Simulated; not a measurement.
**SrCl2 (Fm-3m): a volume series of phonon spectra**

Aim: how the vibrations of SrCl2 shift with volume, and the expansion that follows.

Main program and level: unnamed code; DFT PBE, scalar-relativistic, plane waves, PAW.

### 1. Starting point

It takes space group Fm-3m (No. 225, cubic). The conventional cell has a = 6.977 Å, b = 6.977 Å, c = 6.977 Å, α = 90.00°, β = 90.00°, γ = 90.00°. Nearest to Sr lie 8 Cl at 3.02 Å. Nearest to Cl lie 4 Sr at 3.02 Å. Farther neighbours and most contacts between anions are not listed.

### 2. A first coarse run

Before spending time, one coarse run tells the gap and the pressure of the starting cell.

File input.yaml:

```yaml
crystal:
  lattice:
    - [0.0, 3.48835, 3.48835]
    - [3.48835, 0.0, 3.48835]
    - [3.48835, 3.48835, 0.0]
  atoms:
    - { symbol: Sr, position: [0.0, 0.0, 0.0] }
    - { symbol: Cl, position: [0.25, 0.25, 0.25] }
    - { symbol: Cl, position: [0.75, 0.75, 0.75] }
kpoints:
  mp_grid: { grid: [4, 4, 4] }
hamiltonian:
  xc: pbe
scf:
  occupations: { method: gaussian, width: 0.1 }
output:
  forces: true
  stress: true
  eigenvalues: true
```

Command:

```bash
$ dft run input.yaml --threads 4 --pin off --max-ram 8192MiB --backend cpu --events-out ev --progress --plain --runs-dir out
```

Numbers of over 12 decimals in the logs are rounded to 6 here.

Output:

```text
Engine: dft, aarch64-unknown-linux-gnu
Pseudopotentials: kind: paw
Pseudopotential: Sr, paw, valence charge 10, recommended cutoff 420 eV (normal), Sr.paw
Pseudopotential: Cl, paw, valence charge 7, recommended cutoff 420 eV (normal), Cl.paw
Functional definition: PBE
  parameter kappa = 0.804
  parameter beta = 0.066725
  exchange = pbe_x(kappa = kappa, mu = beta*pi^2/3)
  correlation = pbe_c(beta = beta)
Crystal: 3 atoms, lattice volume = 84.897 Å³
Basis set: ecut = 420 eV, 1639 PW (Γ), exchange–correlation on 72×72×72 points (8 copies of the dense FFT grid, shifted against one another)
Bands: 16, of which v1, the nominal top of the filled ones, is band 12 counted from 1 (11 counted from 0)
Symmetry: 48 space group operations
Space group: Fm-3m (ITA 225), of the structure as read, at distance tolerance 4.4e-5 Å
k-points: 8 of 64
Non-local potential: Sr, projectors of the file, l = 0: 3, l = 1: 2, l = 2: 2
Non-local potential: Cl, projectors of the file, l = 0: 2, l = 1: 2, l = 2: 2
PAW form: soft (Blöchl's): semilocal exchange-correlation on the pseudo side does not see the compensation charge
PAW one-centre angular grid: Sr, 110 points (default); XC on 64 Gauss nodes
PAW one-centre angular grid: Cl, 110 points (default); XC on 64 Gauss nodes
Initial density: superposition of atomic densities (neutral atoms: chi_scale 0, normalization atom), corrected by the library's trained network
Initial wavefunctions: pseudopotential atomic-orbital guess
Functional: x = pbe(κ = 0.804, μ = 0.219515), c = pbe(β = 0.066725)
SCF iter   1: F=—  HF=-5710.724178 eV  |F-HF|=—  |Δ(HF+E_count)|=         —  Δρ=3.53e-4  dr2=5.81e-5  ethr=1.77e-3  ⟨swp⟩=9.5  Hψ=913  notcnv=0
preconditioner: auto → none  [insulator: Δε(μ)=5.343 eV  Ē_g=14.073 eV  σ=0.100 eV  W_gap=1.00  n_scr=14 (ndim 8)  ℏωp=18.9 eV  f_vac=0.093  D(μ)=0.00/eV (n_scr^D=0)  ε∞_Penn≈2.8]
SCF iter   2: F=—  HF=-5710.724724 eV  |F-HF|=—  |Δ(HF+E_count)|=   5.46e-4  Δρ=1.90e-4  dr2=1.42e-5  ethr=2.42e-7  ⟨swp⟩=3.2  Hψ=382  notcnv=0
SCF iter   3: F=—  HF=-5710.724756 eV  |F-HF|=—  |Δ(HF+E_count)|=   3.23e-5  Δρ=9.85e-5  dr2=2.80e-6  ethr=5.91e-8  ⟨swp⟩=2.1  Hψ=188  notcnv=0
SCF iter   4: F=—  HF=-5710.724787 eV  |F-HF|=—  |Δ(HF+E_count)|=   3.15e-5  Δρ=1.51e-5  dr2=1.38e-7  ethr=1.17e-8  ⟨swp⟩=2.0  Hψ=224  notcnv=0
iter 5 did not close the SCF: its close was put off for the readings that it lacked (scf_convergence_deferred on its scf_iter line)
SCF iter   5: F=-5710.724788 eV  HF=-5710.724788 eV  |F-HF|=8.90e-9  |Δ(HF+E_count)|=   1.88e-7  Δρ=7.98e-6  dr2=3.75e-8  ethr=5.77e-10  ⟨swp⟩=2.8  Hψ=192  notcnv=0
SCF iter   6: F=-5710.724788 eV  HF=-5710.724788 eV  |F-HF|=7.59e-10  |Δ(HF+E_count)|=   2.10e-8  Δρ=2.02e-6  dr2=2.25e-9  ethr=1.56e-10  ⟨swp⟩=3.9  Hψ=614  notcnv=0
SCF 1 converged in 6 iterations: F = -5710.724788 eV  dr2 = 2.25e-9
  greatest PAW one-centre occupation: 0.986 electrons in one spin orbital (limit 2), on the Sr atom at site 0 (counted from 0), in its partial waves of l = 0
SCF converged after 6 iterations
Free energy (F): -5710.724788 eV
Harris-Foulkes:  -5710.724788 eV  (|F-HF|=7.59e-10)
Internal energy: -5710.724788 eV  (E = F + TS)
E sigma→0 (E₀):  -5710.724788 eV
Fermi energy:    5.771499 eV
--- Per-component energies (eV) ---
  E_band       = -146.970298
  E_kinetic    = 568.636073
  E_local      = -1182.083521  (includes V_loc(G=0)·N_el)
  E_nonlocal   = 258.820082
  E_hartree    = 325.117848
  E_xc         = -389.085348
  E_vxc        = -408.033668  (∫ρ·V_xc dr)
  E_paw        = -4013.362464  (= ΣΔE_a)
  E_vpaw       = -34.545961  (= ΣTr[D̂ρ^β])
  E_aug_tail   = 0.000179  (compensation charges beyond the density's cutoff)
  E_ewald      = -1278.767635
  E_smearing   = -0.000000  (= −TS)
  E_closure    = -0.000000  (closes the sum)
  Σ components = -5710.724788   (vs F -5710.724788, Δ=0.00e0)
--- Forces (eV/Å), atoms counted from 1 ---
  atom   1  Sr    -0.00000000    -0.00000000     0.00000000
  atom   2  Cl    -0.00000000    -0.00000000    -0.00000000
  atom   3  Cl     0.00000000    -0.00000000     0.00000000
  max |Σ_I F_I| component: 1.73e-18 eV/Å
--- Stress (GPa, compression-positive) ---
        0.988327       0.000000       0.000000
        0.000000       0.988327       0.000000
        0.000000       0.000000       0.988327
  P = ⅓ Tr σ = 0.9883 GPa (9.883 kbar)
--- Band table (eV; the first three rows and the last of 8) ---
  k-point 0: bands = [... 8 lower, 0.9811, 2.7647, 2.7647, 2.7647, 8.4421, 9.2018, 9.2018, 12.0709]
  k-point 1: bands = [... 8 lower, 1.3460, 2.1813, 2.4612, 2.4612, 9.5522, 9.5905, 9.5905, 10.8756]
  k-point 2: bands = [... 8 lower, 1.6077, 1.7848, 2.0555, 2.0555, 9.8245, 9.8245, 10.6255, 10.9461]
  k-point 7: bands = [... 8 lower, 1.8926, 1.8926, 2.7905, 2.9971, 9.3320, 10.1169, 10.3275, 10.3275]
```

Run time: 0.83 s. Hardware: 4 threads of Arm Neoverse V1, shared host; peak memory 0.28 GiB; 1.6 s of CPU time.

A gap read on the k-mesh alone can miss the band edges.

This step gave:

```
pressure          : 0.9883 GPa
gap on the k-mesh : 5.343 eV
volume per atom   : 28.30 Å³
```

The start is under 0.99 GPa at this level and looks like an insulator or semiconductor on this mesh.

### 3. Finding the static equilibrium

Phonons are second derivatives about a minimum, so cell and atoms are relaxed first, inside the symmetry of the start.

input.yaml, the sections that differ from step 2:

```yaml
kpoints:
  mp_grid: { grid: [6, 6, 6] }
scf:
  occupations: { method: gaussian, width: 0.02 }
relax:
  adjacent_minimum: "off"
  f_tol: 0.005
  max_steps: 80
  cell: { stress_tol: 0.05 }
# crystal, hamiltonian, output: as in step 2
```

Output:

```text
[...]
Crystal: 3 atoms, lattice volume = 84.897 Å³
Basis set: ecut = 420 eV, 1639 PW (Γ), exchange–correlation on 72×72×72 points (8 copies of the dense FFT grid, shifted against one another)
Bands: 16, of which v1, the nominal top of the filled ones, is band 12 counted from 1 (11 counted from 0)
Symmetry: 48 space group operations
[...]
k-points: 16 of 216
[...]
SCF iter   1: F=—  HF=-5710.723289 eV  |F-HF|=—  |Δ(HF+E_count)|=         —  Δρ=3.47e-4  dr2=5.06e-5  ethr=1.77e-3  ⟨swp⟩=9.2  Hψ=1886  notcnv=0
[...]
SCF iter   6: F=-5710.724850 eV  HF=-5710.724850 eV  |F-HF|=2.53e-9  |Δ(HF+E_count)|=   1.14e-7  Δρ=2.83e-6  dr2=5.30e-9  ethr=1.02e-10  ⟨swp⟩=2.8  Hψ=945  notcnv=0
SCF 1 converged in 6 iterations: F = -5710.724850 eV  dr2 = 5.30e-9
[...]
relax step   1: F+E_penalty+E_count = -5710.72485031 eV  Δ(F+E_penalty+E_count) = +0.000e0 eV  max|allowed force component| = 9.637e-19 eV/Å  Δτ_max = 0.0000 Å  P = +0.988 GPa  Ω = 84.897 Å³  (6 SCF iters, dr2 threshold 1.00e-7 eV, accepted)
Crystal: 3 atoms, lattice volume = 87.170 Å³
Basis set: ecut = 420 eV, 1687 PW (Γ), exchange–correlation on 72×72×72 points (8 copies of the dense FFT grid, shifted against one another)
[...]
iter 1 solved again at ethr=9.33e-6 eV; its pass at ethr=3.10e-3 eV (dr2=2.24e-3 eV) is discarded
[...]
SCF iter   5: F=-5710.731950 eV  HF=-5710.731950 eV  |F-HF|=4.74e-8  |Δ(HF+E_count)|=   6.62e-7  Δρ=7.68e-6  dr2=2.91e-8  ethr=1.25e-9  ⟨swp⟩=7.0  Hψ=1362  notcnv=0
SCF 2 converged in 5 iterations: F = -5710.731950 eV  dr2 = 2.91e-8
relax step   2: F+E_penalty+E_count = -5710.73194957 eV  Δ(F+E_penalty+E_count) = -7.099e-3 eV  max|allowed force component| = 1.484e-17 eV/Å  Δτ_max = 0.0000 Å  P = +0.039 GPa  Ω = 87.170 Å³  energy of the carried Pulay correction = -2.674e-5 eV  (5 SCF iters, dr2 threshold 3.00e-7 eV, accepted)
[...]
SCF iter   4: F=-5710.731981 eV  HF=-5710.731981 eV  |F-HF|=6.55e-11  |Δ(HF+E_count)|=   2.90e-9  Δρ=2.37e-7  dr2=2.35e-11  ethr=1.00e-12  ⟨swp⟩=6.4  Hψ=1653  notcnv=0
SCF 3 converged in 4 iterations: F = -5710.731981 eV  dr2 = 2.35e-11
relax step   3: F+E_penalty+E_count = -5710.73198075 eV  Δ(F+E_penalty+E_count) = -3.118e-5 eV  max|allowed force component| = 1.523e-17 eV/Å  Δτ_max = 0.0000 Å  P = +0.040 GPa  Ω = 87.170 Å³  stress off target by 3.97e-2 GPa  SCF on the basis re-selected at this cell (its energy is not comparable with the rows above)  (4 SCF iters)
basis re-selected at this cell: Δ(F+E_penalty+E_count) = -3.118e-5 eV, ΔP = +0.001 GPa vs the last step (what re-selecting the basis moved, of the pressure what is left beyond the Pulay correction that the steps carried, after the strain that the cell walked since its last selection, with what the two solves' SCF thresholds leave and, on support functions, any second-order correction that the steps lacked; it is no m [...]
SCF converged after 4 iterations
Free energy (F): -5710.731981 eV
[...]
Internal energy: -5710.731981 eV  (E = F + TS)
E sigma→0 (E₀):  -5710.731981 eV
Fermi energy:    5.472195 eV
[...]
--- Stress (GPa, compression-positive) ---
        0.039661       0.000000       0.000000
        0.000000       0.039661      -0.000000
        0.000000      -0.000000       0.039661
  P = ⅓ Tr σ = 0.0397 GPa (0.397 kbar)
--- Band table (eV; the first three rows and the last of 16) ---
  k-point 0: bands = [... 8 lower, 0.8235, 2.5277, 2.5277, 2.5277, 8.0925, 8.9613, 8.9613, 11.7807]
  k-point 1: bands = [... 8 lower, 0.9962, 2.2290, 2.3865, 2.3865, 8.6737, 9.1558, 9.1558, 10.7997]
  k-point 2: bands = [... 8 lower, 1.3243, 1.7308, 2.0700, 2.0700, 9.4613, 9.4613, 9.6163, 10.7339]
  k-point 15: bands = [... 8 lower, 1.3522, 2.0598, 2.5318, 2.7853, 8.8162, 9.8956, 10.0683, 10.2097]
--- Relaxed structure (2 steps of the walk, 2 accepted, 1 SCFs on fresh bases) ---
  F+E_penalty+E_count = -5710.73198075 eV   max|allowed force component| = 1.523e-17 eV/Å   (the final SCF, on the basis selected at the relaxed cell)
  cell:  # Å, volume = 87.1700 Å³
    - [0, 3.519214, 3.519214]
    - [3.519214, 0, 3.519214]
    - [3.519214, 3.519214, 0]
  atoms:
    - { symbol: Sr, position: [0, 0, 0] }
    - { symbol: Cl, position: [0.25, 0.25, 0.25] }
    - { symbol: Cl, position: [0.75, 0.75, 0.75] }
```

Wall time 1.5 s (4 threads); peak memory 0.32 GiB; 5.3 s of CPU time.

The steps of the relaxation:

```csv
step,energy less that of the first step (eV),largest force component (eV/Å),pressure (GPa),volume (Å³)
1,0.0000,0.0000,0.99,84.90
2,-0.0071,0.0000,0.04,87.17
3*,-0.0071,0.0000,0.04,87.17
```

Relaxation steps marked * repeat the geometry before them on a plane-wave basis chosen anew for their cell, so energy and pressure can jump there.

Forces are held to the 48 operations that the run works with; a distortion that breaks them can't arise in this run.

```csv
"conventional cell, symmetrised",before,after,change
a (Å),6.977,7.038,+0.9 %
b (Å),6.977,7.038,+0.9 %
c (Å),6.977,7.038,+0.9 %
volume (Å³/atom),28.30,29.06,+2.7 %
```

The relaxed structure:

```
Sr Cl
1.0
     0.00000    3.51921    3.51921
     3.51921    0.00000    3.51921
     3.51921    3.51921    0.00000
Sr Cl
1 2
Direct
  0.00000 0.00000 0.00000
  0.25000 0.25000 0.25000
  0.75000 0.75000 0.75000
```

This step gave:

| Item | Value |
| --- | --- |
| pressure | 0.03966 GPa |
| gap on the k-mesh | 5.241 eV |
| volume per atom | 29.06 Å³ |

The relaxation ends with a pressure of 0.04 GPa.

### 4. Tight relaxation

The relaxation is repeated with tighter thresholds on force and stress, since phonons are sensitive to what is left; a change of mesh or smearing in the input moves the cell too.

input.yaml, the sections that differ from step 3:

```yaml
crystal:
  lattice:
    - [0.0, 3.5192138371, 3.5192138371]
    - [3.5192138371, 0.0, 3.5192138371]
    - [3.5192138371, 3.5192138371, 0.0]
  atoms:
    - { symbol: Sr, position: [0.0, 0.0, 0.0] }
    - { symbol: Cl, position: [0.25, 0.25, 0.25] }
    - { symbol: Cl, position: [0.75, 0.75, 0.75] }
scf:
  occupations: { method: fixed }
relax:
  adjacent_minimum: "off"
  f_tol: 0.001
  max_steps: 60
  cell: { stress_tol: 0.01 }
# kpoints, hamiltonian, output: as in step 3
```

Output:

```text
[...]
Crystal: 3 atoms, lattice volume = 87.170 Å³
Basis set: ecut = 420 eV, 1687 PW (Γ), exchange–correlation on 72×72×72 points (8 copies of the dense FFT grid, shifted against one another)
Bands: 16, of which v1, the nominal top of the filled ones, is band 12 counted from 1 (11 counted from 0)
Symmetry: 48 space group operations
[...]
k-points: 16 of 216
[...]
k-point 15: bands = [... 8 lower, 1.3444, 2.0512, 2.5225, 2.7755, 8.8060, 9.8828, 10.0562, 10.1967]
--- Relaxed structure (2 steps of the walk, 2 accepted, 1 SCFs on fresh bases) ---
[...]
cell:  # Å, volume = 87.2641 Å³
    - [0.0, 3.520480, 3.520480]
    - [3.520480, 0, 3.520480]
    - [3.520480, 3.520480, 0]
  atoms:
    - { symbol: Sr, position: [0, 0, 0] }
    - { symbol: Cl, position: [0.25, 0.25, 0.25] }
    - { symbol: Cl, position: [0.75, 0.75, 0.75] }
[key lines of the parts left out:]
SCF converged after 5 iterations
Free energy (F): -5710.731993 eV
Fermi energy:    2.841901 eV
P = ⅓ Tr σ = 0.0033 GPa (0.033 kbar)
```

Elapsed: 1.4 s, on 4 threads; peak memory 0.31 GiB; 5 s of CPU time.

Little changed from the start: no atom moved by 0.005 Å and no cell edge by 0.1 %.

Numbers from this step:

| Item | Value |
| --- | --- |
| pressure | 0.003263 GPa |
| gap on the k-mesh | 5.237 eV |
| volume per atom | 29.09 Å³ |

The residual pressure is 0.0033 GPa, small enough for phonons.

(Part 1 of 4 ends here.)

[Logs are printed without paths, hosts, clocks, repeated set-up lines and the standing remarks that a program may print on its own settings, such as how far it seeks lower states.]

[Hosts, paths, dates, database ids (printed as entryN), source tags and the programs' standing remarks are cut or masked in the printed files.]

[A step with changed settings may run another functional than the one named; its input shows which.]

[Pressures of single members of a volume series are the stress at the run's cutoff; with an incomplete basis they can lie off −dE/dV of the same runs, and they are not shown converged.]
